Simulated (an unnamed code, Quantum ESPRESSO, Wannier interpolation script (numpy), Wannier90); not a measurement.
# MnPt3: cost and accuracy of the Hall conductivities, part 2 of 3

Aim: repeat the whole chain for MnPt3 with tighter settings, and see what each step buys.

unnamed code; PBE, plane waves, spinors with spin–orbit coupling; Wannier interpolation.

So far. Step 5 (The state with spin–orbit coupling, the unnamed code): Against the run before, the free energy moves by -178 meV an atom.

## 7. Sums over the zone

Level of this step: Wannier interpolation of PBE plane-wave DFT on spinors with spin-orbit coupling, norm-conserving fully relativistic potentials; rigid bands, intrinsic parts; majority spin along the axis (Wannier interpolation script (numpy)).

The script again builds its own model from the overlaps and sums it.

Input file berry.in:

```
seed = w
model = projections
fermi_energy = 21.71127
temperature = 300
threads = 8
electrons = 37
moments = 0.000 0.000 3.505  -0.000 0.000 0.118  -0.000 -0.000 0.118  -0.000 -0.000 0.116
meshes = 20 20 20  44 44 44  64 64 64
reduce_mesh = true
outer_window = 11.71 62.27
frozen_window = 11.71 24.71
subspace_iterations = 15
spread_steps = 150
start = atomic
broadening = 0.05
plane = -0.5 -0.0 -0.5  1 0 0  0 0 1
plane_points = 61
node_window = 0.2
node_mesh = 10
tight_binding_limit = true
bands_file = bands.tsv
path = 0 0 0  0 0.5 0  0.5 0.5 0  0 0 0  0.5 0.5 0.5  0 0.5 0
check_window = 1.5
```

Launch:

```sh
> python berry.py berry.in
```

Numbers of over 12 decimals in the logs are rounded to 6 here.

The log of the run:

```text
Wannier interpolation of Berry-phase quantities

 bands 176, functions 72, k-points 64 (4 4 4), neighbours 6
 states in the outer window: 128 to 143; frozen: 44 to 48
 subspace: Omega_I = 56.0838 A^2 after 15 iterations; least singular value of the projections 6.05e-02; spread descent 150 steps; share on the trial orbitals 0.9884
 total spread 70.5983 A^2
   n      centre (A)                     spread (A^2)
   1    0.6058    0.0367   -0.0258     0.9753
   2    0.3960    0.5473   -0.0759     1.1461
   3    0.0072    0.0261    0.6204     1.0059
   4    0.0514    0.0521    0.6587     1.0861
   5   -0.6082    0.0314   -0.0158     0.9995
   6   -0.6837    0.1330    0.0137     1.1369
[...]
sums are averaged over 16 operations of the point group (8 with time reversal)
 Fermi level of the model for 37 electrons at 300 K: 21.6778 eV (-33 meV from the typed one)

 bands on the path within 1.5 eV of the Fermi level: miss against the run's own, r.m.s. 5.2 meV, largest 29 meV (1769 levels)
 model ready after 157 s

 anomalous Hall conductivity at the Fermi level (S/cm)
   mesh            T = 0: yz          zx          xy    |  T: yz          zx          xy       seconds   points summed
   20   20   20          0.0         0.0     -1167.8  |         0.0         0.0     -1364.6      31.1      8000
   44   44   44          0.0         0.0     -1401.3  |         0.0         0.0     -1389.5      31.3      8064
   64   64   64          0.0         0.0     -1244.7  |         0.0         0.0     -1374.1      98.4     25920
 mesh 20 20 20: spin Hall z:xy x:yz y:zx     804.9    -179.7     326.0; orbital    1748.1    1138.4    1574.9; Nernst   0.000   0.000  -2.538
 mesh 44 44 44: spin Hall z:xy x:yz y:zx     813.5    -232.8     320.0; orbital    1815.3    1218.5    1567.1; Nernst   0.000   0.000  -1.358
 mesh 64 64 64: spin Hall z:xy x:yz y:zx     811.3    -226.7     334.2; orbital    1815.2    1176.9    1564.7; Nernst   0.000   0.000  -2.466
 without the off-diagonal position elements, mesh 44 44 44, at T:         0.0         0.0     -1387.0
 largest part removed by the averaging on the shifted mesh 20 20 20 (noise of model and mesh): ahc 41, shc 53, ohc 118

 at the Fermi level, T = 300 K: states below 37.000, density of states 3.345 /eV a cell
 anomalous Nernst conductivity yz zx xy (A/(m K)):     0.000     0.000    -2.466
 plasma energies xx yy zz (eV):    5.102    5.102    5.179
 spin moment of the model (muB):    0.000    0.000    4.190
 orbital moment about the atoms (muB):   0.0000   0.0000   0.0332
 spin Hall conductivity ((hbar/e) S/cm); rows current, columns field
   x         0.0        0.0        0.0
             0.0        0.0     -226.7
             0.0     -334.2        0.0
   y         0.0        0.0      226.7
             0.0        0.0        0.0
           334.2        0.0        0.0
   z         0.0      811.3        0.0
          -811.3        0.0        0.0
             0.0        0.0        0.0
 orbital (atom-centred) Hall conductivity ((hbar/e) S/cm); rows current, columns field
   x         0.0        0.0        0.0
             0.0        0.0     1176.9
             0.0    -1564.7        0.0
   y         0.0        0.0    -1176.9
             0.0        0.0        0.0
          1564.7        0.0        0.0
   z         0.0     1815.2        0.0
         -1815.2        0.0        0.0
             0.0        0.0        0.0
[...]
curvature map on 61 x 61 points: largest |Omega| x y z (A^2)     5519.7      127.7     2585.5

 touching points of neighbouring bands within 0.2 eV: 32 found (53 s; the search isn't exhaustive)
    k (fractional)              lower band  E-EF (eV)  Chern number
  -0.0065  -0.0168   0.0003       30       0.194 line or unresolved
   0.0251   0.0255   0.2181       35      -0.099       +1
   0.4980  -0.4762   0.4995       38       0.017 line or unresolved
   0.3104   0.1739   0.0002       37       0.012 line or unresolved
   0.4142   0.4992   0.4997       37       0.023 line or unresolved
   0.4997   0.4142   0.4994       37       0.022 line or unresolved
  -0.3588  -0.3598   0.4847       37       0.037       -1
  -0.0007   0.0167  -0.1817       34      -0.013 line or unresolved
   0.0015  -0.1141  -0.0577       32      -0.077       +1
  -0.1157   0.0004  -0.0576       32      -0.084       +1
   0.1870   0.0165   0.0000       36       0.143 line or unresolved
   0.0182   0.2219   0.0000       36      -0.079 line or unresolved
   0.4983  -0.4991  -0.3965       37       0.086       -1
  -0.3602   0.3599   0.4850       37       0.037       -1
   0.3585   0.3571   0.4842       37       0.035       -1
   0.3594  -0.3600   0.4851       37       0.037       -1
   0.1984  -0.0028   0.0432       35      -0.023       +1
  -0.0021   0.1982   0.0433       35      -0.023       +1
  -0.3591  -0.3566  -0.4843       37       0.036       +1
   0.3589   0.3602  -0.4846       37       0.037       +1
   0.3556  -0.3561  -0.4833       37       0.034       +1
  -0.3610   0.3617  -0.4860       37       0.038       +1
  -0.4999  -0.3842   0.3635       37       0.080       -1
  -0.3881   0.4999   0.3687       37       0.083 line or unresolved
   0.4997   0.4991  -0.4159       38       0.109       +1
  -0.1982   0.0011   0.0432       35      -0.022       +1
  -0.0007  -0.1989   0.0446       35      -0.025       +1
  -0.0997   0.4992   0.2026       38      -0.153 line or unresolved
  -0.0994   0.4983  -0.2028       38      -0.154 line or unresolved
  -0.4999  -0.1010   0.2040       38      -0.156       +1
  -0.4991  -0.0993  -0.2024       38      -0.153 line or unresolved
  -0.4997   0.0997   0.2024       38      -0.152 line or unresolved

 done after 429 s
```

Wall time 7.2 min (8 threads of Arm Neoverse N1, shared host); peak memory 0.96 GiB; 30 min of CPU time.

Counting electrons on the dense mesh moves the Fermi energy by -33 meV from the typed one; the mesh and smearing of the self-consistent run and the miss of the model all enter. All sums of the script use the moved value.

The model follows the run's bands within 1.5 eV of the Fermi energy to 5.2 meV r.m.s. and 29 meV at worst, inside the 50 and 400 meV that were set as limits.

On the meshes from coarse to fine the Hall conductivity along the spin axis at 300 K reads -1365, -1390 and -1374 S/cm. The last step changes it by about 1 %, so at the Fermi energy the sum has settled for this model.

On the meshes from coarse to fine the spin Hall component z:xy at 300 K reads 805, 814 and 811 (hbar/e) S/cm. The last step changes it by under 1 %, so at the Fermi energy the sum has settled for this model.

## 8. Self-consistent run, the unnamed code

The chain is run anew with the cutoff, the self-consistent mesh, the Wannier mesh and the top of the frozen window raised together, so their effects aren't told apart.

Starting order: parallel moments, majority spin along (0.00, 0.00, 1.00).

Input file input.yaml:

```yaml
crystal:
  lattice:
    - [3.9, 0.0, 0.0]
    - [0.0, 3.9, 0.0]
    - [0.0, 0.0, 3.9]
  atoms:
    - { symbol: Mn, position: [0.0, 0.0, 0.0], spin: 3.5, spin_axis: [0.0, 0.0, 1.0] }
    - { symbol: Pt, position: [0.0, 0.5, 0.5] }
    - { symbol: Pt, position: [0.5, 0.0, 0.5] }
    - { symbol: Pt, position: [0.5, 0.5, 0.0] }
kpoints:
  mp_grid: { grid: [7, 7, 7] }
  band_path:
    path:
      - [0.0, 0.0, 0.0]
      - [0.0, 0.5, 0.0]
      - [0.5, 0.5, 0.0]
      - [0.0, 0.0, 0.0]
      - [0.5, 0.5, 0.5]
      - [0.0, 0.5, 0.0]
    npoints: 15
scf:
  occupations: { method: fermi_dirac, width: 0.05 }
  n_extra_bands: 37
  max_iter: 120
hamiltonian:
  xc: pbe
  pseudopotentials: { kind: nc_fr }
magnetization:
  noncollinear: true
  spin_orbit: true
basis:
  ecutwfc: 1310.0
output:
  write_bands: true
  eigenvalues: true
checkpoint:
  write: ck
```

Launch:

```sh
> dft run input.yaml --threads 8 --pin off --max-ram 16384MiB --backend cpu --events-out ev --progress --plain --runs-dir out
```

The log of the run:

```text
[...]
Crystal: 4 atoms, lattice volume = 59.319 Å³
Basis set: ecut = 1310 eV, 6403 PW (Γ)
Bands: 106, of which v1, the nominal top of the filled ones, is band 69 counted from 1 (68 counted from 0)
Symmetry: 8 space group operations + 8 with time reversal
[...]
k-points: 40 of 343 (time reversal used)
Projection manifold: j_resolved (fully-relativistic pseudo-atomic orbitals)
[...]
k-point 0: bands = [... 65 lower, 22.3981, 22.5293, 22.5399, 22.6648, 23.0098, 23.0487, 23.0944, 23.1513, ... 33 higher]
  k-point 1: bands = [... 65 lower, 21.7753, 21.9548, 22.1190, 22.2285, 22.4113, 22.5172, 23.4973, 23.5727, ... 33 higher]
  k-point 2: bands = [... 65 lower, 20.9163, 21.1941, 21.3580, 21.5021, 22.2463, 22.3621, 23.0583, 23.1501, ... 33 higher]
  k-point 39: bands = [... 65 lower, 21.2193, 21.3061, 21.3904, 21.7717, 21.8895, 22.2092, 22.5365, 22.5753, ... 33 higher]
[key lines of the parts left out:]
SCF converged after 14 iterations
Magnetization: |M| = 4.2078 μB,  M = (-0.0000, +0.0000, +4.2078) μB
Free energy (F): -13643.891391 eV
Fermi energy:    21.703429 eV
```

Elapsed: 4.1 min, on 8 threads; peak memory 4.4 GiB.

This step gave:

```
Fermi energy  : 21.70 eV
magnetization : 4.208 μB
```

The run ends ferromagnetic, in the typed pattern.

Against the run before, the free energy moves by -35 meV an atom.

## 9. Wannier functions

The Wannier step is made anew for this run.

Trial orbitals: Mn 4s, Mn 4p, Mn 3d, Pt 6s, Pt 6p and Pt 5d (72 spinor functions). The windows are counted from the Fermi energy of the run before: outer to 41.2 eV above it, frozen to 4.0 eV.

input.yaml, the sections that differ from step 8:

```yaml
kpoints:
  mp_grid: { grid: [7, 7, 7] }
checkpoint:
  read: ck
  post_process_only: true
output:
  wannier:
    kmesh: [5, 5, 5]
    projections:
      - { species: Mn, l: s, shell: 4 }
      - { species: Mn, l: p, shell: 4 }
      - { species: Mn, l: d, shell: 3 }
      - { species: Pt, l: s, shell: 6 }
      - { species: Pt, l: p, shell: 6 }
      - { species: Pt, l: d, shell: 5 }
    seedname: w
    disentanglement:
      window: [11.71, 62.92]
      frozen_window: [11.71, 25.7]
      conv_tol: 1.0e-07
      mix: 1.0
    minimise: true
    conv_tol: 1.0e-05
    max_iter: 1500
    write_tb: true
    ahc: { kmesh: [10, 10, 10], sigma_tolerance_s_per_cm: 25.0 }
# crystal, scf, hamiltonian, magnetization, basis: as in step 8
```

The log of the run:

```text
Mn: the file doesn't list 4p, so it is added from the neutral free atom
Pt: the file doesn't list 6p, so it is added from the neutral free atom
[...]
Crystal: 4 atoms, lattice volume = 59.319 Å³
Basis set: ecut = 1310 eV, 6403 PW (Γ)
Bands: 106, of which v1, the nominal top of the filled ones, is band 69 counted from 1 (68 counted from 0)
Symmetry: 8 space group operations + 8 with time reversal
[...]
k-point 0: bands = [... 65 lower, 22.3981, 22.5293, 22.5399, 22.6648, 23.0098, 23.0487, 23.0944, 23.1513, ... 33 higher]
  k-point 1: bands = [... 65 lower, 21.7753, 21.9548, 22.1190, 22.2285, 22.4113, 22.5172, 23.4973, 23.5727, ... 33 higher]
  k-point 2: bands = [... 65 lower, 20.9163, 21.1941, 21.3580, 21.5021, 22.2463, 22.3621, 23.0583, 23.1501, ... 33 higher]
  k-point 39: bands = [... 65 lower, 21.2193, 21.3061, 21.3904, 21.7717, 21.8895, 22.2092, 22.5365, 22.5753, ... 33 higher]
[...]
[key lines of the parts left out:]
Magnetization: |M| = 4.2078 μB,  M = (+0.0000, +0.0000, +4.2078) μB
Free energy (F): -13643.891391 eV
Fermi energy:    21.703429 eV
```

It took 16 min on 8 threads; peak memory 8.2 GiB.

Numbers from this step:

```
gauge-invariant spread                         : 57.20 Å²
total spread                                   : 71.80 Å²
line searches of the spread                    : 105
subspace iterations                            : 132
mean miss of frozen states between mesh points : 0.002051 eV
```

The run warns that some states missed the solver's threshold; the test on the path below shows whether that reached the model.

(Continued in part 3 of 3.)

[Logs and program files are shortened in this print: banners, set-up blocks, solver, clock and traceback lines can be left out without a mark of their own.]

[Logs are printed without paths, hosts, clocks, repeated set-up lines and the standing remarks that a program may print on its own settings, such as how far it seeks lower states.]

[Hosts, paths, dates, database ids (printed as entryN), source tags and the programs' standing remarks are cut or masked in the printed files.]

[Where a cell is said to come from a database of computed structures, the database is the Materials Project.]

[Lattice constants of own cells that a recipe calls measured were typed without a cited source.]

[This study's Quantum ESPRESSO runs used version 7.5.]
